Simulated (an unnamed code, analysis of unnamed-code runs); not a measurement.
## A hop of H in B (R-3m), charge +1

How high is the barrier when H changes place in B (R-3m)? The case: H_i hop between interstitial places, charge +1, in a cell of 96 host atoms with 1 H put in.

Program: the unnamed code. Level of theory: plane-wave PAW DFT, PBEsol; nudged elastic band between two relaxed defect structures at fixed charge in a uniform background; PAW set soft_1. Results are calculated unless marked as measured.

### 1. The starting structure

The cell holds 97 atoms: 96 B and 1 H. Its edges and angles: a = 10.057 Å, b = 10.057 Å, c = 10.057 Å, α = 58.0°, β = 58.0°, γ = 58.0°. It derives from B (space group R-3m). Nearest the centre at fractional (0.208, 0.279, 0.279): H97 at 0.70 Å, B10 at 1.81 Å, B12 at 2.16 Å, B11 at 2.16 Å, B7 at 2.16 Å, B8 at 2.16 Å, B26 at 2.18 Å, B13 at 2.18 Å. The cell carries charge +1.

The cell's shortest repeat is 9.8 Å.

### 2. Relaxation of the start point, charge +1

A barrier is counted from a minimum, so both ends are relaxed first. Small random displacements break the symmetry of the ideal sites, so that the defect can distort if it gains by it. The charge of +1 is set by the electron count, and a uniform background keeps the cell neutral.

qp1.start/input.yaml

```yaml
crystal:
  lattice:
    - [4.87628785, 2.8153261, 8.33286617]
    - [-4.87628785, 2.8153261, 8.33286617]
    - [0.0, -5.63065221, 8.33286617]
  atoms:
    - { symbol: B, position: [0.00530857, 0.32691151, 0.00530857] }
    - { symbol: B, position: [0.00530857, 0.00530857, 0.32691151] }
[... 1 atom line left out ...]
    - { symbol: B, position: [0.17308849, 0.49469143, 0.49469143] }
    - { symbol: B, position: [0.49469143, 0.17308849, 0.49469143] }
    - { symbol: B, position: [0.49469143, 0.49469143, 0.17308849] }
    - { symbol: B, position: [0.11079417, 0.31490406, 0.11079417] }
    - { symbol: B, position: [0.11079417, 0.11079417, 0.31490406] }
    - { symbol: B, position: [0.31490406, 0.11079417, 0.11079417] }
    - { symbol: B, position: [0.18509594, 0.38920583, 0.38920583] }
    - { symbol: B, position: [0.38920583, 0.18509594, 0.38920583] }
    - { symbol: B, position: [0.38920583, 0.38920583, 0.18509594] }
    - { symbol: B, position: [0.00530857, 0.32691151, 0.50530857] }
[... 1 atom line left out ...]
    - { symbol: B, position: [0.32691151, 0.00530857, 0.50530857] }
    - { symbol: B, position: [0.17308849, 0.49469143, 0.99469143] }
    - { symbol: B, position: [0.49469143, 0.17308849, 0.99469143] }
[... 1 atom line left out ...]
    - { symbol: B, position: [0.11079417, 0.31490406, 0.61079417] }
[... 1 atom line left out ...]
    - { symbol: B, position: [0.31490406, 0.11079417, 0.61079417] }
    - { symbol: B, position: [0.18509594, 0.38920583, 0.88920583] }
    - { symbol: B, position: [0.38920583, 0.18509594, 0.88920583] }
[... 2 atom lines left out ...]
    - { symbol: B, position: [0.00530857, 0.50530857, 0.32691151] }
    - { symbol: B, position: [0.32691151, 0.50530857, 0.00530857] }
    - { symbol: B, position: [0.17308849, 0.99469143, 0.49469143] }
[... 1 atom line left out ...]
    - { symbol: B, position: [0.49469143, 0.99469143, 0.17308849] }
[... 1 atom line left out ...]
    - { symbol: B, position: [0.11079417, 0.61079417, 0.31490406] }
    - { symbol: B, position: [0.31490406, 0.61079417, 0.11079417] }
    - { symbol: B, position: [0.18509594, 0.88920583, 0.38920583] }
[... 1 atom line left out ...]
    - { symbol: B, position: [0.38920583, 0.88920583, 0.18509594] }
[... 12 atom lines left out ...]
    - { symbol: B, position: [0.50530857, 0.32691151, 0.00530857] }
    - { symbol: B, position: [0.50530857, 0.00530857, 0.32691151] }
[... 2 atom lines left out ...]
    - { symbol: B, position: [0.99469143, 0.17308849, 0.49469143] }
    - { symbol: B, position: [0.99469143, 0.49469143, 0.17308849] }
    - { symbol: B, position: [0.61079417, 0.31490406, 0.11079417] }
    - { symbol: B, position: [0.61079417, 0.11079417, 0.31490406] }
[... 2 atom lines left out ...]
    - { symbol: B, position: [0.88920583, 0.18509594, 0.38920583] }
    - { symbol: B, position: [0.88920583, 0.38920583, 0.18509594] }
[... 8 atom lines left out ...]
    - { symbol: B, position: [0.81490406, 0.11079417, 0.61079417] }
[... 2 atom lines left out ...]
    - { symbol: B, position: [0.88920583, 0.38920583, 0.68509594] }
[... 8 atom lines left out ...]
    - { symbol: B, position: [0.81490406, 0.61079417, 0.11079417] }
[... 1 atom line left out ...]
    - { symbol: B, position: [0.88920583, 0.68509594, 0.38920583] }
[... 1 atom line left out ...]
    - { symbol: B, position: [0.50530857, 0.82691151, 0.50530857] }
    - { symbol: B, position: [0.50530857, 0.50530857, 0.82691151] }
    - { symbol: B, position: [0.82691151, 0.50530857, 0.50530857] }
[... 1 atom line left out ...]
    - { symbol: B, position: [0.99469143, 0.67308849, 0.99469143] }
    - { symbol: B, position: [0.99469143, 0.99469143, 0.67308849] }
[... 6 atom lines left out ...]
    - { symbol: H, position: [0.207548, 0.207548, 0.350706] }
total_charge: 1
basis:
  ecutwfc: 420
  xc_grid: 2
hamiltonian:
  xc: pbesol
  pseudopotentials: { kind: paw, paw: { folder: soft_1 }, xc_functional: pbe }
kpoints:
  mp_grid: { grid: [1, 1, 1], shift: [0.25, 0.25, 0.25] }
scf:
  occupations: { method: fixed }
  max_iter: 120
output:
  forces: true
relax:
  f_tol: 0.02
  max_steps: 70
  random_displacement: { amplitude: 0.03, seed: 838 }
```

Started as:

```sh
$ dft run input.yaml --threads 4 --pin off --max-ram 8478MiB --backend cpu --events-out ev --progress --plain --runs-dir out
```

Numbers of over 12 decimals in the logs are rounded to 6 here.

What it wrote:

```text
[... repeated set-up lines and file paths are left out, and long positions are rounded to six places ...]
The last accepted step is kept in <dir> (removed where the run ends without a failure and the disk answers)
Engine: dft, aarch64-unknown-linux-gnu
Pseudopotentials: kind: paw
Pseudopotential: B, paw, valence charge 3, recommended cutoff 420 eV (normal), soft_1/B.paw
Pseudopotential: H, paw, valence charge 1, recommended cutoff 420 eV (normal), soft_1/H.paw
Functional definition: PBEsol
  exchange = pbesol_x
  correlation = pbesol_c
Crystal: 97 atoms, lattice volume = 686.379 Å³
Basis set: ecut = 420 eV, 13449 PW (Γ), exchange–correlation on 144×144×144 points (8 copies of the dense FFT grid, shifted against one another)
Bands: 241, of which v1, the nominal top of the filled ones, is band 144 counted from 1 (143 counted from 0)
Symmetry: 1 space group operations
k-points: 1
Non-local potential: B, projectors of the file, l = 0: 2, l = 1: 2, l = 2: 1
Non-local potential: H, projectors of the file, l = 0: 2, l = 1: 1
PAW form: soft (Blöchl's): semilocal exchange-correlation on the pseudo side does not see the compensation charge
PAW frozen core: B, regenerated for the run's functional, and the local potential with it (the file was generated under x = pbe(κ = 0.804, μ = 0.219515), c = pbe(β = 0.066725))
PAW one-centre angular grid: B, 110 points (default); XC on 64 Gauss nodes
PAW one-centre angular grid: H, 110 points (default); XC on 64 Gauss nodes
Initial density: superposition of atomic densities (chi_scale 0.1, normalization cell), built separately for each of the 2 bonded fragments (scf.initial_density.interfragment_charge_transfer: auto; true builds it for the cell as a whole; [...]
Initial wavefunctions: pseudopotential atomic-orbital guess
Functional: x = pbesol(κ = 0.804, μ = 0.123457), c = pbesol(β = 0.046)
SCF iter   1: F=—  HF=-14713.038935 eV  |F-HF|=—  |Δ(HF+E_count)|=         —  Δρ=9.63e-2  dr2=9.95e1  ethr=3.10e-3  ⟨swp⟩=5.0  Hψ=992  notcnv=0  defer=92
preconditioner: auto → Resta (q_TF=auto, 2.361 Å⁻¹)  ε∞=4.4  [insulator: Δε(μ)=1.655 eV  Ē_g=12.955 eV  n_scr=168 (ndim 8)  ℏωp=24.1 eV  f_vac=0.000  ε∞_Penn≈4.4]
SCF iter   2: F=—  HF=-14685.940686 eV  |F-HF|=—  |Δ(HF+E_count)|=    2.71e1  Δρ=4.92e-2  dr2=2.40e1  ethr=3.10e-3  ⟨swp⟩=3.0  Hψ=391  notcnv=0  defer=93
SCF iter   3: F=—  HF=-14677.127650 eV  |F-HF|=—  |Δ(HF+E_count)|=    8.81e0  Δρ=6.91e-3  dr2=4.59e-1  ethr=3.10e-3  ⟨swp⟩=3.0  Hψ=297  notcnv=0  defer=34
automatic band count: iteration 3 solves 184 bands in place of 241: the levels show a gap, and the empty bands left out lie too high to hold charge; the band table lists the bands solved (type scf.n_extra_bands for more)
SCF iter   4: F=—  HF=-14677.063101 eV  |F-HF|=—  |Δ(HF+E_count)|=   6.45e-2  Δρ=1.85e-3  dr2=5.77e-2  ethr=1.59e-4  ⟨swp⟩=5.0  Hψ=501  notcnv=0  defer=95
automatic band count: iteration 4 solves 241 bands in place of 184: the levels no longer show a gap clear of their residuals, so the SCF keeps every band
SCF iter   5: F=—  HF=-14677.068398 eV  |F-HF|=—  |Δ(HF+E_count)|=   5.30e-3  Δρ=7.30e-4  dr2=1.32e-2  ethr=2.00e-5  ⟨swp⟩=2.0  Hψ=291  notcnv=0  defer=95
SCF iter   6: F=—  HF=-14677.068826 eV  |F-HF|=—  |Δ(HF+E_count)|=   4.28e-4  Δρ=2.19e-4  dr2=5.80e-4  ethr=4.58e-6  ⟨swp⟩=2.0  Hψ=224  notcnv=0  defer=95
SCF iter   7: F=—  HF=-14677.069418 eV  |F-HF|=—  |Δ(HF+E_count)|=   5.92e-4  Δρ=5.90e-5  dr2=4.62e-5  ethr=2.01e-7  ⟨swp⟩=2.0  Hψ=282  notcnv=0  defer=89
SCF iter   8: F=-14677.069440 eV  HF=-14677.069444 eV  |F-HF|=3.91e-6  |Δ(HF+E_count)|=   2.60e-5  Δρ=1.85e-5  dr2=7.28e-6  ethr=3.47e-9  ⟨swp⟩=4.0  Hψ=663  notcnv=0
SCF 1 converged in 8 iterations: F = -14677.069440 eV  dr2 = 7.28e-6
  greatest PAW one-centre occupation: 0.553 electrons in one spin orbital (limit 2), on the B atom at site 88 (counted from 0), in its partial waves of l = 0
relax step   1: F+E_penalty+E_count = -14677.06943992 eV  Δ(F+E_penalty+E_count) = +0.000e0 eV  max|allowed force component| = 1.377e0 eV/Å  Δτ_max = 0.0000 Å  (8 SCF iters, dr2 threshold 1.00e-5 eV, accepted)
[... the SCF cycles and remarks between the steps are left out from here to the last step ...]
relax step   2: F+E_penalty+E_count = -14677.99361020 eV  Δ(F+E_penalty+E_count) = -9.242e-1 eV  max|allowed force component| = 1.234e0 eV/Å  Δτ_max = 0.1959 Å  (4 SCF iters, dr2 threshold 1.00e-4 eV, accepted)
relax step   3: F+E_penalty+E_count = -14678.59511179 eV  Δ(F+E_penalty+E_count) = -6.015e-1 eV  max|allowed force component| = 1.400e0 eV/Å  Δτ_max = 0.1953 Å  (5 SCF iters, dr2 threshold 9.52e-5 eV, accepted)
relax step   4: F+E_penalty+E_count = -14678.90856362 eV  Δ(F+E_penalty+E_count) = -3.135e-1 eV  max|allowed force component| = 1.054e0 eV/Å  Δτ_max = 0.1952 Å  (4 SCF iters, dr2 threshold 1.00e-4 eV, accepted)
relax step   5: F+E_penalty+E_count = -14679.07465029 eV  Δ(F+E_penalty+E_count) = -1.661e-1 eV  max|allowed force component| = 5.009e-1 eV/Å  Δτ_max = 0.1928 Å  (4 SCF iters, dr2 threshold 1.00e-4 eV, accepted)
relax step   6: F+E_penalty+E_count = -14679.20962878 eV  Δ(F+E_penalty+E_count) = -1.350e-1 eV  max|allowed force component| = 5.438e-1 eV/Å  Δτ_max = 0.2000 Å  (4 SCF iters, dr2 threshold 5.67e-5 eV, accepted)
relax step   7: F+E_penalty+E_count = -14679.35038069 eV  Δ(F+E_penalty+E_count) = -1.408e-1 eV  max|allowed force component| = 5.520e-1 eV/Å  Δτ_max = 0.1952 Å  (4 SCF iters, dr2 threshold 6.68e-5 eV, accepted)
relax step   8: F+E_penalty+E_count = -14679.40301345 eV  Δ(F+E_penalty+E_count) = -5.263e-2 eV  max|allowed force component| = 3.528e-1 eV/Å  Δτ_max = 0.1769 Å  (4 SCF iters, dr2 threshold 1.00e-4 eV, accepted)
relax step   9: F+E_penalty+E_count = -14679.40229750 eV  Δ(F+E_penalty+E_count) = +7.160e-4 eV  max|allowed force component| = 4.948e-1 eV/Å  Δτ_max = 0.0399 Å  (4 SCF iters, dr2 threshold 5.09e-5 eV, rejected (line search))
relax step  10: F+E_penalty+E_count = -14679.41726727 eV  Δ(F+E_penalty+E_count) = -1.425e-2 eV  max|allowed force component| = 1.031e-1 eV/Å  Δτ_max = 0.0194 Å  (6 SCF iters, accepted)
relax step  11: F+E_penalty+E_count = -14679.41801728 eV  Δ(F+E_penalty+E_count) = -7.500e-4 eV  max|allowed force component| = 3.607e-1 eV/Å  Δτ_max = 0.1000 Å  (5 SCF iters, dr2 threshold 9.08e-7 eV, accepted)
relax step  12: F+E_penalty+E_count = -14679.41111594 eV  Δ(F+E_penalty+E_count) = +6.901e-3 eV  max|allowed force component| = 4.781e-1 eV/Å  Δτ_max = 0.1500 Å  (4 SCF iters, dr2 threshold 1.11e-5 eV, rejected (line search))
relax step  13: F+E_penalty+E_count = -14679.42805331 eV  Δ(F+E_penalty+E_count) = -1.004e-2 eV  max|allowed force component| = 4.330e-2 eV/Å  Δτ_max = 0.0733 Å  (6 SCF iters, accepted)
relax step  14: F+E_penalty+E_count = -14679.43128003 eV  Δ(F+E_penalty+E_count) = -3.227e-3 eV  max|allowed force component| = 7.304e-2 eV/Å  Δτ_max = 0.0750 Å  (6 SCF iters, accepted)
relax step  15: F+E_penalty+E_count = -14679.43680768 eV  Δ(F+E_penalty+E_count) = -5.528e-3 eV  max|allowed force component| = 8.503e-2 eV/Å  Δτ_max = 0.1110 Å  (6 SCF iters, accepted)
relax step  16: F+E_penalty+E_count = -14679.44093480 eV  Δ(F+E_penalty+E_count) = -4.127e-3 eV  max|allowed force component| = 2.332e-1 eV/Å  Δτ_max = 0.1643 Å  (4 SCF iters, dr2 threshold 7.23e-6 eV, accepted)
relax step  17: F+E_penalty+E_count = -14679.39148099 eV  Δ(F+E_penalty+E_count) = +4.945e-2 eV  max|allowed force component| = 3.919e-1 eV/Å  Δτ_max = 0.2000 Å  (4 SCF iters, dr2 threshold 5.44e-5 eV, rejected (line search))
relax step  18: F+E_penalty+E_count = -14679.44967152 eV  Δ(F+E_penalty+E_count) = -8.737e-3 eV  max|allowed force component| = 8.024e-2 eV/Å  Δτ_max = 0.1000 Å  (6 SCF iters, accepted)
relax step  19: F+E_penalty+E_count = -14679.45168400 eV  Δ(F+E_penalty+E_count) = -2.012e-3 eV  max|allowed force component| = 3.243e-2 eV/Å  Δτ_max = 0.0873 Å  (5 SCF iters, dr2 threshold 7.62e-7 eV, accepted)
relax step  20: F+E_penalty+E_count = -14679.45199094 eV  Δ(F+E_penalty+E_count) = -3.069e-4 eV  max|allowed force component| = 3.958e-2 eV/Å  Δτ_max = 0.0304 Å  (5 SCF iters, accepted)
SCF iter   1: F=—  HF=-14679.452030 eV  |F-HF|=—  |Δ(HF+E_count)|=         —  Δρ=2.29e-4  dr2=4.12e-4  ethr=5.25e-7  ⟨swp⟩=2.0  Hψ=346  notcnv=0  defer=38
automatic band count: iteration 1 solves 184 bands in place of 241: the levels show a gap, and the empty bands left out lie too high to hold charge; the band table lists the bands solved (type scf.n_extra_bands for more)
SCF iter   2: F=—  HF=-14679.451943 eV  |F-HF|=—  |Δ(HF+E_count)|=   8.72e-5  Δρ=1.12e-4  dr2=7.11e-5  ethr=1.43e-7  ⟨swp⟩=2.0  Hψ=244  notcnv=0  defer=33
SCF iter   3: F=—  HF=-14679.452120 eV  |F-HF|=—  |Δ(HF+E_count)|=   1.77e-4  Δρ=1.68e-5  dr2=1.27e-6  ethr=2.47e-8  ⟨swp⟩=2.0  Hψ=287  notcnv=0  defer=33
SCF iter   4: F=-14679.452119 eV  HF=-14679.452119 eV  |F-HF|=1.07e-8  |Δ(HF+E_count)|=   2.58e-7  Δρ=2.27e-6  dr2=5.20e-8  ethr=3.47e-11  ⟨swp⟩=4.0  Hψ=620  notcnv=0
SCF 21 converged in 4 iterations: F = -14679.452119 eV  dr2 = 5.20e-8
relax step  21: F+E_penalty+E_count = -14679.45211949 eV  Δ(F+E_penalty+E_count) = -1.285e-4 eV  max|allowed force component| = 1.030e-2 eV/Å  Δτ_max = 0.0065 Å  (4 SCF iters, accepted)
SCF converged after 4 iterations
Free energy (F): -14679.452119 eV
Harris-Foulkes:  -14679.452119 eV  (|F-HF|=1.07e-8)
Internal energy: -14679.452119 eV  (E = F + TS)
E sigma→0 (E₀):  -14679.452119 eV
Fermi energy:    9.163468 eV
--- Per-component energies (eV) ---
  E_band       = 757.796513
  E_kinetic    = 4841.015344
  E_local      = -2612.283546  (includes V_loc(G=0)·N_el)
  E_nonlocal   = 751.482743
  E_hartree    = 880.888655
  E_xc         = -3158.369419
  E_vxc        = -3732.076510  (∫ρ·V_xc dr)
  E_paw        = -7205.114162  (= ΣΔE_a)
  E_vpaw       = -252.118735  (= ΣTr[D̂ρ^β])
  E_aug_tail   = -0.000324  (compensation charges beyond the density's cutoff)
  E_ewald      = -8178.483658
  E_core_change = 1.412247  (= ΣΔE_core)
  E_smearing   = -0.000000  (= −TS)
  E_closure    = -0.000000  (closes the sum)
  E_deformation_potential = 19.047968  (in the stress; not in F)
  Σ components = -14679.452119   (vs F -14679.452119, Δ=0.00e0)
--- Forces (eV/Å), atoms counted from 1 ---
  atom   1  B     -0.00080178    -0.00039283    -0.00102973
  atom   2  B      0.00113907    -0.00139381    -0.00045406
  [... 4 atoms left out ...]
  atom   7  B     -0.00097425     0.00490488     0.00100922
  atom   8  B      0.00475129     0.00133123    -0.00526965
  [... 1 atom left out ...]
  atom  10  B      0.00173627    -0.00404175    -0.00713916
  atom  11  B      0.00043257     0.00124939     0.00291106
  atom  12  B     -0.00127720    -0.00160470     0.00008658
  atom  13  B     -0.00289806     0.00115749     0.00372851
  [... 12 atoms left out ...]
  atom  26  B     -0.00548313     0.00143728    -0.00257220
  [... 26 atoms left out ...]
  atom  53  B     -0.00108516     0.00733202     0.00615910
  atom  54  B     -0.00065642    -0.00731401     0.00338286
  [... 42 atoms left out ...]
  atom  97  H     -0.00584410     0.00075661     0.01029943
  max |Σ_I F_I| component: 9.62e-5 eV/Å
--- Relaxed structure (21 steps of the walk, 18 accepted, 0 SCFs on fresh bases) ---
  F+E_penalty+E_count = -14679.45211949 eV   max|allowed force component| = 1.030e-2 eV/Å
  atoms:
    - { symbol: B, position: [0.007295, 0.325524, 0.005383] }
    - { symbol: B, position: [0.006696, 0.002234, 0.326215] }
    [... 4 atoms left out ...]
    - { symbol: B, position: [0.112072, 0.314998, 0.109305] }
    - { symbol: B, position: [0.114376, 0.104269, 0.311646] }
    [... 1 atom left out ...]
    - { symbol: B, position: [0.189091, 0.394417, 0.386259] }
    - { symbol: B, position: [0.391474, 0.183549, 0.388542] }
    - { symbol: B, position: [0.390622, 0.390105, 0.183355] }
    - { symbol: B, position: [0.008963, 0.334184, 0.504847] }
    [... 12 atoms left out ...]
    - { symbol: B, position: [0.005913, 0.511349, 0.323996] }
    [... 26 atoms left out ...]
    - { symbol: B, position: [0.995767, 0.164317, 0.491857] }
    - { symbol: B, position: [0.996013, 0.493381, 0.173391] }
    [... 42 atoms left out ...]
    - { symbol: H, position: [0.090413, 0.249313, 0.410020] }
```

The job ended after 86 s (4 threads of Arm Neoverse V2, shared host; peak memory 1.2 GiB).

The steps of the relaxation:

```csv
step,energy less that of the first step (eV),largest force component (eV/Å)
1,0.0000,1.3772
2,-0.9242,1.2339
3,-1.5257,1.3998
4,-1.8391,1.0536
5,-2.0052,0.5009
6,-2.1402,0.5438
7,-2.2809,0.5520
8,-2.3336,0.3528
9,-2.3329,0.4948
10,-2.3478,0.1031
11,-2.3486,0.3607
12,-2.3417,0.4781
13,-2.3586,0.0433
14,-2.3618,0.0730
15,-2.3674,0.0850
16,-2.3715,0.2332
17,-2.3220,0.3919
18,-2.3802,0.0802
19,-2.3822,0.0324
20,-2.3826,0.0396
21,-2.3827,0.0103
```

Relaxation steps 9, 12, 17 were tried and not accepted.

The atoms that moved most (Å, from the sites as typed, ahead of the random displacement, the mean shift of all atoms taken out):

```csv
atom,dx,dy,dz,length
H97,-0.776,-0.545,-0.132,0.958
B53,0.047,-0.005,-0.086,0.098
B13,-0.019,0.035,0.089,0.097
B8,0.048,0.011,-0.050,0.070
B10,-0.007,0.044,0.054,0.069
B28,0.052,-0.010,-0.030,0.061
B26,-0.028,0.036,0.032,0.056
B19,0.020,0.018,0.039,0.047
```

Neighbours of H97 at the end:

```csv
atom,distance (Å)
B53,1.265
B13,1.266
B8,2.017
B10,2.021
B28,2.099
B26,2.099
B54,2.515
B15,2.517
```

Among the atoms that came to bonding distance: B13–H97 1.27 Å (from 2.01); B53–H97 1.27 Å (from 1.94).

This step gave:

* free energy: -14679.4521 eV
* r.m.s. move of the farther half of the atoms: 0.01162 Å
* largest move from the ideal geometry of this structure, a common shift of the far atoms taken out: 0.9663 Å

The relaxation gained 2.383 eV and ended with a largest force component of 0.010 eV/Å.

[end of part 1 of 4]

[Logs are printed without paths, hosts, clocks, repeated set-up lines and the standing remarks that a program may print on its own settings, such as how far it seeks lower states.]

[Hosts, paths, dates, database ids (printed as entryN), source tags and the programs' standing remarks are cut or masked in the printed files.]
